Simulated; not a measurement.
Consider SrZrS3 (Pnma).

Symmetry: Pnma, No. 62, orthorhombic system. The conventional cell has a = 7.103 Å, b = 9.758 Å, c = 6.731 Å, α = 90.00°, β = 90.00°, γ = 90.00°. Sr has 8 S at 2.96 to 3.38 Å nearest. Nearest to Zr lie 6 S at 2.53 to 2.56 Å. S has 2 Zr at 2.53 Å and 2 Sr at 2.96 to 2.97 Å nearest. Nearest to S lie 2 Zr at 2.54 to 2.56 Å and 3 Sr at 3.00 to 3.38 Å. Farther neighbours and most contacts between anions are not listed.

```
Sr Zr S
1.0
     7.10300    0.00000    0.00000
     0.00000    9.75800    0.00000
     0.00000    0.00000    6.73100
Sr Zr S
4 4 12
Direct
  0.08077 0.25000 0.47495
  0.41923 0.75000 0.97495
  0.58077 0.25000 0.02505
  0.91923 0.75000 0.52505
  0.00000 0.00000 0.00000
  0.50000 0.00000 0.50000
  0.50000 0.50000 0.50000
  0.00000 0.50000 0.00000
  0.51962 0.75000 0.40273
  0.98038 0.25000 0.90273
  0.01962 0.75000 0.09727
  0.48038 0.25000 0.59727
  0.30268 0.05023 0.19333
  0.19732 0.94977 0.69333
  0.80268 0.44977 0.30667
  0.69732 0.55023 0.80667
  0.30268 0.44977 0.19333
  0.19732 0.55023 0.69333
  0.80268 0.05023 0.30667
  0.69732 0.94977 0.80667
```

Geometry: measured lattice cell, ions relaxed with LDA; the structure entry is the Materials Project's. The runs that relaxed it are not among those shown. PAW set soft_2, made with PBE.

Gaps computed with an electronic-structure code without a self-energy: LDA 1.08 eV, LDA+SOC 1.05 eV, HSE06 2.00 eV and PBE0 2.66 eV. The mean ε∞ by LDA perturbation theory is 9.84.

Question: Estimate the G0W0@LDA gap with 2×2×2 mesh, 1392 empty bands, screening to 120 eV, default PAW files.

About 2.02 eV: on its mesh the run moves the gap from 1.05 eV by +0.97 eV. Among the scalar-relativistic levels given, HSE06 is nearest (−0.02 eV). One-shot corrections scale roughly with one over ε∞, here 0.10. Spin-orbit coupling is not in that value; its −0.04 eV at the LDA level would bring it to about 1.98 eV. Bands and cutoff are finite, so the gap is not at the basis limit. The miss can reach some tenths of an eV and take either sign; the mesh is an error of its own. The 2×2×2 mesh is coarse for this cell (its supercell is 13 Å along the shortest edge). The RPA ε∞ on it, from the LDA start, is 12.21, 12.86 and 15.08; such meshes misread the long-range screening, most where the gap is narrow. The many-body steps are scalar-relativistic: spin-orbit coupling is not in them.

Measured cost of this study's runs, whether or not they are used above (SrZrS3, 20 atoms, cutoff 420 eV), all on 1 × NVIDIA GB200 with 32 threads of Arm Neoverse V2, shared host:

| run | level | k-mesh | empty bands | screening cutoff | frequencies | wall time |
| --- | --- | --- | --- | --- | --- | --- |
| SCF and bands | LDA | 4×2×4 | – | – | – | 2.1 s |
| G0W0 | LDA | 2×2×2 | 1392 | 120 eV | contour deformation | 25 s |
| SCF and bands | HSE06 | 2×2×2 | – | – | – | 9.1 s |
| SCF and bands | LDA, spin-orbit | 4×2×4 | – | – | – | 2.8 s |
| dielectric response | LDA | 4×2×4 | – | – | – | 11 s |
| SCF and bands | PBE0 | 2×2×2 | – | – | – | 9.3 s |

[Paths, hosts, dates, memory and timing lines, banners, echoed tables and standing remarks are left out of the program output.]

[Logs are printed without paths, hosts, clocks, repeated set-up lines and the standing remarks that a program may print on its own settings, such as how far it seeks lower states.]

[Runs of the session that timed out or met a known fault of the program may be left out.]

[Cells called generated may have been cut or substituted from an entry of the Crystallography Open Database or the Materials Project.]

[Hosts, paths, dates, database ids (printed as entryN), source tags and the programs' standing remarks are cut or masked in the printed files.]
